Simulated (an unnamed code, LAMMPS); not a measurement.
## How settings change the result for amorphous Cd6Zn25Se6Te25 (62 atoms)

Aim: see how far forces, energy and pressure of amorphous Cd6Zn25Se6Te25 (62 atoms) move when the settings change, and what each change costs. A setting counts as converged where the r.m.s. difference of forces stays under 1 % of the r.m.s. force.

Calculated with the unnamed code; Kohn-Sham DFT, PBE, PAW (set soft_2), plane waves.

Most raw output is cut from this account.

**1. Set-up**

The cell holds 62 atoms: 6 Cd, 25 Zn, 6 Se and 25 Te. Its edges and angles: a = 12.142 Å, b = 12.142 Å, c = 12.142 Å, α = 90.0°, β = 90.0°, γ = 90.0°. 62 atoms (6 Cd, 25 Zn, 6 Se, 25 Te) placed at random at 5.54 g/cm³, melted at 2500 K for 10 ps at fixed volume with the Stillinger-Weber II-VI potential (Zhou et al., Phys. Rev. B 88, 085309 (2013)). Quenched from 2500 K to 300 K at 500 K/ps and fixed volume, held 5 ps.

What the set-up can't give: The quench rate of 500 K/ps far exceeds what a furnace or splat quench reaches, so expect more defects and frozen-in strain than in a real sample. The network of bonds at the start is that of the classical potential that made the cell, and needn't be the one that DFT or experiment would give. The Brillouin zone is sampled at Γ only, in a cell whose shortest periodic width is 12 Å. Spin–orbit coupling is left out, which matters for the levels of the heavy elements.

**2. The classical run that made the cell**

A classical potential supplies the starting structure, since it reaches far longer times than DFT.

This step: classical MD, Stillinger-Weber II-VI potential (Zhou et al., Phys. Rev. B 88, 085309 (2013)) (LAMMPS 22 Jul 2025 - Update 4).

Contents of in.lmp:

```
# melt-quench of Cd6Zn25Se6Te25
units metal
atom_style atomic
boundary p p p
region box block 0 12.1417 0 12.1417 0 12.1417
create_box 4 box
mass 1 112.4140   # Cd
mass 2 65.3800   # Zn
mass 3 78.9710   # Se
mass 4 127.6000   # Te
create_atoms 1 random 6 226386 NULL overlap 2.21 maxtry 2000
create_atoms 2 random 25 226393 NULL overlap 2.21 maxtry 2000
create_atoms 3 random 6 226400 NULL overlap 2.21 maxtry 2000
create_atoms 4 random 25 226407 NULL overlap 2.21 maxtry 2000
pair_style sw
pair_coeff * * CdTeZnSeHgS0.sw Cd Zn Se Te
neigh_modify delay 0 every 1 check yes
thermo_style custom step time temp pe press density
thermo_modify norm yes
timestep 0.001
thermo 100
min_style cg
minimize 1e-4 1e-4 200 2000
reset_timestep 0
velocity all create 2500 226387 mom yes dist gaussian
fix lim all nve/limit 0.05
fix lan all langevin 2500 2500 0.1 226388 zero yes
thermo 500
run 1000 post no
unfix lim
unfix lan
thermo 1666
fix md all nvt temp 2500 2500 0.1
run 10000 post no
unfix md
thermo 440
fix md all nvt temp 2500 300 0.1
run 4400 post no
unfix md
thermo 2500
fix md all nvt temp 300 300 0.1
run 5000 post no
unfix md
write_dump all custom glass.dump id type xs ys zs modify sort id
```

Command:

```bash
$ lmp -in in.lmp -log none -nocite
```

**3. Plane-wave single point**

The first run fixes the reference, at a cutoff of 420 eV.

Contents of input.yaml:

```yaml
crystal:
  lattice:
    - [12.1417, 0.0, 0.0]
    - [0.0, 12.1417, 0.0]
    - [0.0, 0.0, 12.1417]
  atoms:
    - { symbol: Cd, position: [0.83752, 0.73383, 0.15824] }
    - { symbol: Cd, position: [0.52396, 0.44761, 0.99861] }
    - { symbol: Cd, position: [0.2178, 0.02357, 0.4806] }
    - { symbol: Cd, position: [0.19676, 0.84988, 0.2381] }
    - { symbol: Cd, position: [0.42919, 0.14541, 0.74839] }
    - { symbol: Cd, position: [0.32125, 0.50354, 0.33836] }
    - { symbol: Zn, position: [0.86814, 0.64963, 0.5776] }
    - { symbol: Zn, position: [0.85383, 0.88578, 0.35115] }
[... 50 atom lines left out ...]
    - { symbol: Te, position: [0.18503, 0.63445, 0.1738] }
    - { symbol: Te, position: [0.8325, 0.50774, 0.22126] }
    - { symbol: Te, position: [0.85012, 0.20817, 0.64537] }
    - { symbol: Te, position: [0.91583, 0.07444, 0.25366] }
kpoints:
  mp_grid: { grid: [1, 1, 1] }
hamiltonian:
  xc: pbe
scf:
  occupations: { method: gaussian, width: 0.025 }
output:
  forces: true
  stress: true
  populations: true
  dos:
    method: { smearing: { sigma: 0.08 } }
    de: 0.1
    projected: { site_lists: { Cd: [Cd], Se: [Se], Te: [Te], Zn: [Zn] } }
  eigenvalues: true
  write_density: true
  write_potential: true
  volumetric_format: npy
```

Command:

```bash
$ dft run input.yaml --threads 4 --pin off --max-ram 8192MiB --backend cpu --events-out ev --progress --plain --runs-dir out
```

It took 1.8 min on 4 threads of Arm Neoverse N1, shared host; peak memory 3 GiB; 7 min of CPU time.

Read from the output:

| Quantity | Value |
| --- | --- |
| free energy | -339822.8522 eV |
| free energy per atom | -5481.0137 eV/atom |
| SCF cycles | 14 |
| pressure | 0.4987 GPa |
| r.m.s. force component | 0.3605 eV/Å |
| longest force | 1.487 eV/Å |
| Fermi energy | 7.576 eV |
| levels partly filled by over 2 per cent | 2 |
| spilling of the projection | 0.00816 |

The r.m.s. force component of 0.36 eV/Å and the pressure of 0.50 GPa set the scale for the differences below.

**4. Support functions medium**

The cell is solved in localised support functions.

This step: Kohn-Sham DFT, PBE, PAW (set soft_2), localised support functions (medium) (unnamed code).

input.yaml, the sections that differ from step 3:

```yaml
scf:
  occupations: { method: gaussian, width: 0.025 }
  eigensolver: { kind: { support_functions: { accuracy: medium } } }
  max_iter: 150
output:
  forces: true
  stress: true
  populations: true
  dos:
    method: { smearing: { sigma: 0.15 } }
    de: 0.1
    projected: { site_lists: { Cd: [Cd], Se: [Se], Te: [Te], Zn: [Zn] } }
  eigenvalues: true
# crystal, kpoints, hamiltonian: as in step 3
```

The job ended after 13 min (4 threads; peak memory 3.4 GiB).

The program notes that the band table was not solved further than the SCF left it, the correction for the support functions is uncertain and it switched symmetry off.

Keys that differ from the reference: support_functions.accuracy = "medium" and scf.max_iter = 150.

Forces differ from the reference by 0.65 meV/Å r.m.s., 0.18 % of their size, well within a tolerance of 1 %; the energy by -1.8 meV/atom. It took 13 min and 18 cycles; the reference's time can't be set against it, since the two runs asked for unlike analyses.

**5. Cutoff 500 eV**

A higher cutoff tests whether the basis of the reference is converged. It goes from 420 to 500 eV.

This step: Kohn-Sham DFT, PBE, PAW (set soft_2), plane waves (unnamed code).

input.yaml, the sections that differ from step 4:

```yaml
scf:
  occupations: { method: gaussian, width: 0.025 }
output:
  forces: true
  stress: true
  populations: true
  dos:
    method: { smearing: { sigma: 0.08 } }
    de: 0.1
    projected: { site_lists: { Cd: [Cd], Se: [Se], Te: [Te], Zn: [Zn] } }
  eigenvalues: true
basis:
  ecutwfc: "500 eV"
# crystal, kpoints, hamiltonian: as in step 4
```

Elapsed: 3.8 min, on 4 threads; peak memory 3.6 GiB.

Forces differ from the reference by 0.22 meV/Å r.m.s., 0.060 % of their size, well within a tolerance of 1 %; the energy by -1.3 meV/atom. It took 3.8 min and 14 cycles; the reference's time can't be set against it, since the two runs asked for unlike analyses.

**6. Functional RPBE**

This functional strengthens the gradient correction of exchange, which tends to weaken binding against PBE.

This step: Kohn-Sham DFT, RPBE, PAW (set soft_2), plane waves (unnamed code).

input.yaml: that of step 5 with these lines changed.

```diff
@@ -10,3 +10,3 @@
 hamiltonian:
-  xc: pbe
+  xc: rpbe
 scf:
@@ -16,3 +16,3 @@
   stress: true
-  populations: true
+  populations: intrinsic
   dos:
@@ -22,3 +22 @@
   eigenvalues: true
-basis:
-  ecutwfc: "500 eV"
```

Elapsed: 3.1 min, on 4 threads; peak memory 3 GiB; 8.1 min of CPU time.

Forces differ from the reference by 27 meV/Å r.m.s., 7.4 % of their size; the pressure by +1.7 GPa. It took 3.1 min and 18 cycles; the reference's time can't be set against it, since the two runs asked for unlike analyses.

**7. Spin polarised**

Spin is switched on, but no starting moments are typed.

This step: Kohn-Sham DFT, PBE, PAW (set soft_2), plane waves (unnamed code).

input.yaml: that of step 6 with these lines changed.

```diff
@@ -10,3 +10,3 @@
 hamiltonian:
-  xc: rpbe
+  xc: pbe
 scf:
@@ -16,3 +16,3 @@
   stress: true
-  populations: intrinsic
+  populations: true
   dos:
@@ -22 +22,3 @@
   eigenvalues: true
+magnetization:
+  spin_polarized: true
```

Elapsed: 5.7 min, on 4 threads; peak memory 4.9 GiB; 20 min of CPU time.

The program notes that spin was on with no starting moments and the stability of the SCF solution was not settled.

Forces differ from the reference by 27 meV/Å r.m.s., 7.5 % of their size; the energy by -0.28 meV/atom. It took 5.7 min and 25 cycles; the reference's time can't be set against it, since the two runs asked for unlike analyses.

Numbers from this run:

- free energy: -339822.8696 eV
- free energy per atom: -5481.0140 eV/atom
- SCF cycles: 25
- pressure: 0.5 GPa
- r.m.s. force component: 0.355 eV/Å
- longest force: 1.467 eV/Å
- Fermi energy: 7.574 eV
- levels partly filled by over 2 per cent: 2
- total moment: 1.831 μB
- absolute moment: 2.106 μB
- spilling of the projection: 0.008156

Length of the force by element and coordination:

```
element  coordination  atoms  mean length of the force (eV/Å)  spread  least   most
     Cd           all      6                            0.504   0.153  0.304  0.722
     Cd             1      1                            0.722       0  0.722  0.722
     Cd             3      2                            0.604  0.0062  0.598  0.610
     Cd             4      2                            0.383  0.0789  0.304  0.462
     Cd             5      1                            0.326       0  0.326  0.326
     Se           all      6                            0.677   0.144  0.463  0.928
     Se             4      5                            0.694   0.152  0.463  0.928
     Se             5      1                            0.590       0  0.590  0.590
     Te           all     25                            0.654   0.302  0.240   1.47
     Te             2      3                            0.432  0.0897  0.366  0.558
     Te             3     11                            0.711   0.247  0.462   1.16
     Te             4     10                            0.665   0.372  0.240   1.47
     Te             5      1                            0.581       0  0.581  0.581
     Zn           all     25                            0.452   0.182  0.120  0.863
     Zn             3     11                            0.433   0.212  0.120  0.863
     Zn             4     14                            0.468   0.153  0.160  0.763
```

Magnetic moments by element and coordination:

```
element  coordination  atoms  mean moment (μB)  spread    least     most
     Cd           all      6            0.0054  0.0044   0.0012   0.0124
     Cd             1      1            0.0124       0   0.0124   0.0124
     Cd             3      2            0.0059  0.0043   0.0016   0.0102
     Cd             4      2            0.0015  2.0e-4   0.0012   0.0017
     Cd             5      1            0.0054       0   0.0054   0.0054
     Se           all      6            0.0046  0.0115  -0.0054   0.0291
     Se             4      5            0.0062   0.012  -0.0054   0.0291
     Se             5      1           -0.0032       0  -0.0032  -0.0032
     Te           all     25            0.0256  0.0302  -0.0119    0.114
     Te             2      3            0.0662  0.0095   0.0573   0.0793
     Te             3     11            0.0313  0.0344  -0.0119    0.114
     Te             4     10            0.0094  0.0104   3.0e-4   0.0389
     Te             5      1            0.0039       0   0.0039   0.0039
     Zn           all     25            0.0058  0.0045   6.0e-4   0.0212
     Zn             3     11            0.0083  0.0054   0.0034   0.0212
     Zn             4     14            0.0039  0.0021   6.0e-4   0.0092
```

States in the cell by windows of 1 eV, zero at the Fermi level; the larger projections on atomic orbitals stand beside the total:

```
from (eV)  to (eV)  total up  total down   Zn d  Te p  Cd d  Zn s  Se p
      -10       -9       2.6         2.6    0.0   0.1   5.0   0.0   0.1
       -9       -8      27.4        27.4    0.6   0.7  52.2   0.2   0.1
       -8       -7     118.7       118.4  229.4   2.9   0.5   0.9   2.0
       -7       -6       6.8         6.9   12.5   0.3   0.0   0.3   0.3
       -6       -5      12.8        12.7    1.6   8.9   0.1   7.9   4.6
       -5       -4      13.9        13.9    1.0  13.3   0.1   5.5   4.1
       -4       -3      17.4        17.2    0.9  22.2   0.1   2.0   6.6
       -3       -2      19.9        19.9    1.0  27.5   0.2   1.1   7.5
       -2       -1      17.8        17.9    0.7  26.9   0.2   1.3   3.7
       -1        0      11.5        10.5    0.2  15.3   0.1   2.3   1.2
        0        1      11.3        12.4    0.1  10.5   0.0   5.4   1.4
        1        2       9.7         9.7    0.1   5.4   0.0   5.1   1.0
        2        3      13.4        13.2    0.1   5.0   0.0   6.3   1.1
        3        4      17.0        17.0    0.0   2.9   0.0   2.7   0.6
        4        5      20.6        20.7    0.0   2.0   0.0   1.5   0.4
```

The curve was stored every 0.10 eV, coarse against its broadening of 0.08 eV, so these counts are rough.

Between -26 and -10 eV lie 62 more states.

The stored curve holds about 558 of the 916 electrons; the rest, give or take the few that broadening carries across the Fermi level, lie in deeper levels below its range.

The levels nearest the highest filled one (over half full), pooled over k-points and spins:

```
level less the highest filled one (eV)  occupation
                                -0.229           1
                                -0.208           1
                                -0.100           1
                                -0.055           1
                               -0.0494           1
                                     0       0.915
                                0.0486       0.085
                                0.0935           0
                                 0.122           0
                                 0.135           0
                                 0.215           0
                                 0.259           0
```

**8. Functional revPBE**

This step: Kohn-Sham DFT, revPBE, PAW (set soft_2), plane waves (unnamed code).

input.yaml, the sections that differ from step 7:

```yaml
hamiltonian:
  xc: revpbe
output:
  forces: true
  stress: true
  populations: true
  dos:
    method: { smearing: { sigma: 0.15 } }
    de: 0.1
    projected: { site_lists: { Cd: [Cd], Se: [Se], Te: [Te], Zn: [Zn] } }
  eigenvalues: true
# crystal, kpoints, scf: as in step 7
# magnetization: removed
```

Run time: 1.9 min. Hardware: 4 threads; peak memory 3 GiB; 7.1 min of CPU time.

Forces differ from the reference by 19 meV/Å r.m.s., 5.3 % of their size; the pressure by +1.2 GPa.

**9. Dispersion D3(BJ)**

Semilocal functionals miss long-range dispersion, so a term for it is added. Such a term doesn't depend on the density, so the levels stay.

This step: Kohn-Sham DFT, PBE+D3(BJ), PAW (set soft_2), plane waves (unnamed code).

input.yaml: that of step 8 with these lines changed.

```diff
@@ -10,3 +10,4 @@
 hamiltonian:
-  xc: revpbe
+  xc: pbe
+  dispersion: d3bj
 scf:
@@ -18,3 +19,3 @@
   dos:
-    method: { smearing: { sigma: 0.15 } }
+    method: { smearing: { sigma: 0.08 } }
     de: 0.1
```

Elapsed: 94 s, on 4 threads; peak memory 3 GiB; 6.1 min of CPU time.

Forces differ from the reference by 9.4 meV/Å r.m.s., 2.6 % of their size; the pressure by -2.0 GPa.

**10. Functional BLYP**

BLYP pairs Becke exchange with LYP correlation, a common choice for molecules and liquids; it tends to underbind solids.

This step: Kohn-Sham DFT, BLYP, PAW (set soft_2), plane waves (unnamed code).

input.yaml: that of step 9 with these lines changed.

```diff
@@ -10,4 +10,3 @@
 hamiltonian:
-  xc: pbe
-  dispersion: d3bj
+  xc: blyp
 scf:
@@ -19,3 +18,3 @@
   dos:
-    method: { smearing: { sigma: 0.08 } }
+    method: { smearing: { sigma: 0.15 } }
     de: 0.1
```

The job ended after 1.7 min (4 threads; peak memory 3 GiB; 6.7 min of CPU time).

Forces differ from the reference by 48 meV/Å r.m.s., 13 % of their size; the pressure by +3.1 GPa.

**11. Cutoff 250 eV**

The basis is cut, and this run measures the price in accuracy. It goes from 420 to 250 eV.

This step: Kohn-Sham DFT, PBE, PAW (set soft_2), plane waves (unnamed code).

input.yaml: that of step 10 with these lines changed.

```diff
@@ -10,3 +10,3 @@
 hamiltonian:
-  xc: blyp
+  xc: pbe
 scf:
@@ -22 +22,3 @@
   eigenvalues: true
+basis:
+  ecutwfc: "250 eV"
```

It took 51 s on 4 threads; peak memory 1.6 GiB.

The program notes that the cutoff lies under the one recommended for these potentials.

Forces differ from the reference by 40 meV/Å r.m.s., 11 % of their size, far over a tolerance of 1 %; the energy by +945 meV/atom and the pressure by +0.23 GPa. The setting is coarser than the default on purpose.

**12. What each setting buys**

Each row is set against the plane-wave reference (Kohn-Sham DFT, PBE, PAW (set soft_2), plane waves; r.m.s. force component 0.360 eV/Å). Energies are set beside the reference only for runs with its functional, potentials and electron count. The program adds a Pulay correction for the finite basis to its stress, so pressure follows the cutoff otherwise than in a code without one. Times are for 4 threads of Arm Neoverse N1, shared host. The reference's time includes grids, which some other runs skip.

```
                     run  Δ force, r.m.s. (meV/Å)  share of r.m.s. force (%)  Δ energy (meV/atom)  Δ pressure (GPa)  cycles     time  host memory (GiB)
               reference                        -                          -                    -                 -      14  1.8 min                3.0
support functions medium                    0.646                      0.179                -1.82            0.0097      18   13 min                3.4
           cutoff 500 eV                    0.216                     0.0599                -1.34           -0.0032      14  3.8 min                3.6
         functional RPBE                     26.5                       7.36                    -              1.69      18  3.1 min                3.0
          spin polarised                     26.9                       7.46               -0.280            0.0013      25  5.7 min                4.9
       functional revPBE                     19.1                       5.29                    -              1.23      17  1.9 min                3.0
       dispersion D3(BJ)                     9.37                       2.60                    -             -2.00      14     94 s                3.0
         functional BLYP                     47.7                       13.2                    -              3.10      16  1.7 min                3.0
           cutoff 250 eV                     39.9                       11.1                  945             0.232      15     51 s                1.6
```

(Part 1 of 2 ends here.)

[Logs are printed without paths, hosts, clocks, repeated set-up lines and the standing remarks that a program may print on its own settings, such as how far it seeks lower states.]

[Hosts, paths, dates, database ids (printed as entryN), source tags and the programs' standing remarks are cut or masked in the printed files.]
